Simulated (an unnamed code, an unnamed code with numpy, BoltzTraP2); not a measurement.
# Carriers in Ga2O3, part 2 of 2

How do electrons and holes move in Ga2O3? Find the band edges, their curvature and the transport coefficients against doping.

unnamed code; DFT PBEsol, scalar-relativistic, plane waves, PAW.

So far, gap (eV): step 6 (effective masses) 2.71.

## 7. Transport from the interpolated bands (continued)

The density of states has structure finer than the step of the table below, so its rows give means over 0.1 eV, whole bins alone (the curve runs from -1.5 to 4.2 eV). Peaks (eV: height): -1.36: 9.08, -1.16: 9.65, -0.58: 13.1, -0.34: 15.8.

Table of density of states by energy, zero at the valence-band maximum; means over each step:

| energy (eV) | density of states (states/eV/cell) |
| --- | --- |
| -1.4 | 7.53 |
| -1.3 | 6.84 |
| -1.2 | 8.49 |
| -1.1 | 8.18 |
| -1.0 | 7.61 |
| -0.9 | 8.00 |
| -0.8 | 7.69 |
| -0.7 | 10.8 |
| -0.6 | 12.0 |
| -0.5 | 11.2 |
| -0.4 | 14.5 |
| -0.3 | 14.4 |
| -0.2 | 9.89 |
| -0.1 | 4.16 |
| 0.0 | 0.948 |
| 0.1 | 0 |
| 0.2 | 0 |
| 0.3 | 0 |
| 0.4 | 0 |
| 0.5 | 0 |
| 0.6 | 0 |
| 0.7 | 0 |
| 0.8 | 0 |
| 0.9 | 0 |
| 1.0 | 0 |
| 1.1 | 0 |
| 1.2 | 0 |
| 1.3 | 0 |
| 1.4 | 0 |
| 1.5 | 0 |
| 1.6 | 0 |
| 1.7 | 0 |
| 1.8 | 0 |
| 1.9 | 0 |
| 2.0 | 0 |
| 2.1 | 0 |
| 2.2 | 0 |
| 2.3 | 0 |
| 2.4 | 0 |
| 2.5 | 0 |
| 2.6 | 0 |
| 2.7 | 0.00375 |
| 2.8 | 0.0225 |
| 2.9 | 0.0356 |
| 3.0 | 0.0480 |
| 3.1 | 0.0581 |
| 3.2 | 0.0710 |
| 3.3 | 0.0812 |
| 3.4 | 0.0941 |
| 3.5 | 0.108 |
| 3.6 | 0.122 |
| 3.7 | 0.138 |
| 3.8 | 0.152 |
| 3.9 | 0.171 |
| 4.0 | 0.187 |
| 4.1 | 0.204 |

Settings: bands on 12×12×12 points, 1094 star functions (5 a point), sums on 70×70×70; no shift of the gap.

The thermal density-of-states mass of electrons, 0.23 mₑ, agrees with 0.22 mₑ from the curvature and the valley count.

## 8. The same bands in BoltzTraP2

BoltzTraP2 reads the same dense bands, as an independent check.

This step: DFT PBEsol, scalar-relativistic, plane waves, PAW; rigid bands, constant relaxation time (BoltzTraP2 26.3.1).

Started as:

```
btp2 -vv -n 4 interpolate -m 5 -e -0.12 -E 0.12 boltztrap.boltztrap
btp2 -vv -n 4 integrate interpolation.bt2 250:800:250
```

Run time: 13 s. Hardware: 4 threads of Intel Xeon at 2.50GHz (Skylake/Cascade Lake), shared host; peak memory 0.77 GiB.

Resolved: 1.6 or more steps of the interpolation mesh to the thermal or Fermi wavevector, and some 400 points in the thermal shell; interpolated between the rows of .condtens and .halltens to the stated doping; y agrees with x. Transport, by row:

| T (K) | doping (cm^-3, + holes) | mu - E_VBM (eV) | S x (uV/K) | S z (uV/K) | sigma/tau x (1/(Ω m s)) | sigma/tau z (1/(Ω m s)) | kappa_e/tau x (W/(m K s)) | kappa_e/tau z (W/(m K s)) | R_H xyz, B along z (cm³/C) | resolved by the mesh |
| --- | --- | --- | --- | --- | --- | --- | --- | --- | --- | --- |
| 250 | -1.00e21 | 3.868 | 1.2 | -11.8 | 7.28e19 | 7.67e19 | 3.76e14 | 3.71e14 | -0.00597 | no |
| 250 | -3.00e20 | 3.314 | -26 | 4.5 | 2.98e19 | 2.58e19 | 1.55e14 | 1.64e14 | -0.0188 | no |
| 250 | -1.00e20 | 3.023 | -15.9 | -38.6 | 9.82e18 | 8.48e18 | 5.89e13 | 6.62e13 | -0.0665 | no |
| 250 | -3.00e19 | 2.854 | -31.8 | -36.2 | 3.76e18 | 3.37e18 | 1.79e13 | 2.10e13 | -0.19 | no |
| 250 | -1.00e19 | 2.779 | -133.3 | -132.6 | 1.05e18 | 1.11e18 | 7.23e12 | 6.50e12 | -0.702 | no |
| 250 | -1.00e18 | 2.697 | -266.6 | -277.8 | 1.30e17 | 1.19e17 | 5.52e11 | 5.39e11 | -5.84 | no |
| 250 | 1.00e18 | 0.1261 | 694.9 | 720.1 | 1.61e16 | 1.56e16 | 6.31e10 | 6.85e10 | 5.92 | yes |
| 250 | 1.00e19 | 0.0763 | 496.8 | 522 | 1.61e17 | 1.56e17 | 6.33e11 | 6.90e11 | 0.592 | yes |
| 250 | 3.00e19 | 0.0522 | 402.7 | 427.7 | 4.81e17 | 4.67e17 | 1.90e12 | 2.08e12 | 0.198 | yes |
| 250 | 1.00e20 | 0.0248 | 301 | 325.4 | 1.58e18 | 1.56e18 | 6.31e12 | 6.96e12 | 0.0594 | yes |
| 250 | 3.00e20 | -0.0031 | 211.6 | 234.6 | 4.55e18 | 4.66e18 | 1.88e13 | 2.11e13 | 0.0199 | yes |
| 250 | 1.00e21 | -0.0422 | 123.6 | 142.4 | 1.34e19 | 1.51e19 | 6.13e13 | 7.32e13 | 0.00596 | yes |
| 500 | -1.00e21 | 3.867 | -10 | -16.6 | 6.88e19 | 6.88e19 | 8.51e14 | 7.62e14 | -0.0063 | yes |
| 500 | -3.00e20 | 3.311 | -33 | -20.3 | 2.76e19 | 2.61e19 | 3.07e14 | 3.18e14 | -0.0203 | no |
| 500 | -1.00e20 | 3.019 | -54.9 | -60.8 | 9.99e18 | 9.75e18 | 1.25e14 | 1.21e14 | -0.0645 | no |
| 500 | -3.00e19 | 2.845 | -107.9 | -108.8 | 3.42e18 | 3.37e18 | 3.56e13 | 3.48e13 | -0.204 | no |
| 500 | -1.00e19 | 2.756 | -187.7 | -187 | 1.16e18 | 1.16e18 | 1.12e13 | 1.09e13 | -0.618 | no |
| 500 | -1.00e18 | 2.635 | -369.4 | -373.2 | 1.18e17 | 1.16e17 | 1.15e12 | 1.08e12 | -6.19 | no |
| 500 | 1.00e18 | 0.3007 | 787.5 | 813.6 | 1.19e16 | 1.41e16 | 9.40e10 | 1.27e11 | 5.77 | yes |
| 500 | 1.00e19 | 0.2013 | 589.3 | 615.3 | 1.19e17 | 1.41e17 | 9.47e11 | 1.27e12 | 0.577 | yes |
| 500 | 3.00e19 | 0.1538 | 494.9 | 520.9 | 3.56e17 | 4.22e17 | 2.84e12 | 3.82e12 | 0.192 | yes |
| 500 | 1.00e20 | 0.101 | 391.9 | 417.7 | 1.18e18 | 1.40e18 | 9.48e12 | 1.28e13 | 0.0574 | yes |
| 500 | 3.00e20 | 0.051 | 299.5 | 324.9 | 3.46e18 | 4.19e18 | 2.84e13 | 3.84e13 | 0.0189 | yes |
| 500 | 1.00e21 | -0.0095 | 203.3 | 227.3 | 1.08e19 | 1.36e19 | 9.36e13 | 1.29e14 | 0.0054 | yes |
| 750 | -1.00e21 | 3.864 | -21.2 | -22.3 | 6.90e19 | 6.67e19 | 1.26e15 | 1.18e15 | -0.00627 | yes |
| 750 | -3.00e20 | 3.305 | -44.6 | -40.9 | 2.68e19 | 2.59e19 | 4.64e14 | 4.60e14 | -0.0208 | no |
| 750 | -1.00e20 | 3.01 | -82.6 | -83.4 | 1.01e19 | 9.89e18 | 1.70e14 | 1.66e14 | -0.0631 | no |
| 750 | -3.00e19 | 2.826 | -150.1 | -149.3 | 3.31e18 | 3.27e18 | 4.93e13 | 4.84e13 | -0.206 | no |
| 750 | -1.00e19 | 2.72 | -233.1 | -232.6 | 1.13e18 | 1.12e18 | 1.59e13 | 1.55e13 | -0.619 | no |
| 750 | -1.00e18 | 2.555 | -424.4 | -425.2 | 1.15e17 | 1.13e17 | 1.58e12 | 1.53e12 | -6.2 | no |
| 750 | 1.00e18 | 0.497 | 848.7 | 870.1 | 9.36e15 | 1.24e16 | 1.11e11 | 1.46e11 | 5.26 | yes |
| 750 | 1.00e19 | 0.3481 | 650.5 | 671.9 | 9.35e16 | 1.24e17 | 1.12e12 | 1.47e12 | 0.525 | yes |
| 750 | 3.00e19 | 0.2769 | 556 | 577.3 | 2.80e17 | 3.73e17 | 3.38e12 | 4.42e12 | 0.175 | yes |
| 750 | 1.00e20 | 0.1985 | 452.8 | 473.9 | 9.30e17 | 1.24e18 | 1.12e13 | 1.47e13 | 0.0522 | yes |
| 750 | 3.00e20 | 0.1257 | 359.5 | 380.2 | 2.76e18 | 3.70e18 | 3.36e13 | 4.40e13 | 0.0171 | yes |
| 750 | 1.00e21 | 0.0418 | 260.4 | 279.8 | 8.80e18 | 1.21e19 | 1.10e14 | 1.45e14 | 0.00488 | yes |

## 9. What came out

| Item | Value |
| --- | --- |
| gap | 2.708 eV, indirect |
| valence-band maximum | Γ–S0 at 0.45 |
| conduction-band minimum | Γ |
| electron masses (mₑ) | 0.224, 0.224, 0.225 |
| hole masses (mₑ) | 0.677, 2.1, 3.6 |
| hole valleys | 6 |
| Seebeck coefficient at 300 K, p-type 1e19 cm⁻³ (x, y, z) | 521, 521, 544 µV/K |

In words: Ga2O3 has an indirect gap of 2.71 eV at this level, from Γ–S0 at 0.45 to Γ, with conductivity masses of 0.22 mₑ (from the curvature) for electrons and 1.3 mₑ for holes. The conduction valley is nearly isotropic. At 1e20 cm⁻³ and 300 K the power factor over τ is larger for holes, by a factor of 14; equal relaxation times are assumed, which favours heavy bands. Between 1e17 and 1e18 cm⁻³ the Seebeck coefficient of holes falls by 198 µV/K, the (k/e) ln 10 = 198 µV/K a decade of a non-degenerate gas. Semilocal functionals usually give gaps that are too small, and light masses that are too light along with them. Spin–orbit coupling is left out, which can shift and split bands of the heavier elements. Heavy hole masses rest on level differences of a few meV, which the changing plane-wave count disturbs at this cutoff; they can be off by a quarter.

[Launcher and loader lines and one remark on files are left out of these logs.]

[Logs are printed without paths, hosts, clocks, repeated set-up lines and the standing remarks that a program may print on its own settings, such as how far it seeks lower states.]

[Hosts, paths, dates, database ids (printed as entryN), source tags and the programs' standing remarks are cut or masked in the printed files.]
